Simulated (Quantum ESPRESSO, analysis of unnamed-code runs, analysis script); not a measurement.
**How much does a low cutoff cost O_i in Al2O3 (R-3c)? (Quantum ESPRESSO)**

The cell holds 81 atoms: 32 Al and 49 O. Its edges and angles: a = 10.292 Å, b = 10.292 Å, c = 10.292 Å, α = 55.4°, β = 55.4°, γ = 55.4°. It derives from Al2O3 (space group R-3c). Nearest the centre at fractional (0.495, 0.496, 0.009): O81 at 1.22 Å, Al63 at 1.96 Å, O47 at 1.98 Å, O59 at 2.01 Å, Al12 at 2.02 Å, O75 at 2.05 Å, O28 at 2.06 Å, O36 at 2.13 Å. The cell carries charge +1.

```yaml
method: Quantum ESPRESSO plane-wave DFT, PBEsol, GBRV 1.5 PBEsol potentials; relaxation of all atoms of a defect supercell at fixed charge in a uniform background (and 2 further levels or steps)
program: Quantum ESPRESSO 7.5 and analysis script
settings_of_one_run: k points one point (1/4, 1/4, 1/4), cutoff 544.228 eV, 199 bands, potential files O: o_pbesol_v1.2.uspp.F.UPF, Al: al_pbesol_v1.uspp.F.UPF, valence O: 6.0, Al: 3.0 e, potential kinds O: us, Al: us, pp set GBRV 1.5 PBEsol, ecut scale 0.9, twin task dl-ff5b428250301744, cell from relaxed with Quantum ESPRESSO at this level in an earlier run
cost: 9 runs, 1.7 h in all on 4 MPI ranks of Arm Neoverse V2, shared host (the runs of this entry)
notes: The cell carries charge +1 in a uniform background. The program’s warnings: the system is metallic, specify occupations. Limits: one k-point off the zone centre stands for the whole zone; PBEsol makes the gap too small and tends to spread out bound carriers.
difference_in_the_gap: 0.047 eV
largest_difference_in_a_level: 0.018 eV
largest_difference_in_a_formation_energy: 0.037 eV
```

The corrected levels differ by at most 0.018 eV, at (−1/−2), the gaps by 0.047 eV and the formation energies by 0.037 eV. The cutoff of 27 Ry gives (+1/0) at 0.37 and (0/−2) at 3.08 eV above the valence top, in a gap of 5.94 eV (charges −2 to +1 were run).

[Logs are printed without paths, hosts, clocks, repeated set-up lines and the standing remarks that a program may print on its own settings, such as how far it seeks lower states.]

[Hosts, paths, dates, database ids (printed as entryN), source tags and the programs' standing remarks are cut or masked in the printed files.]
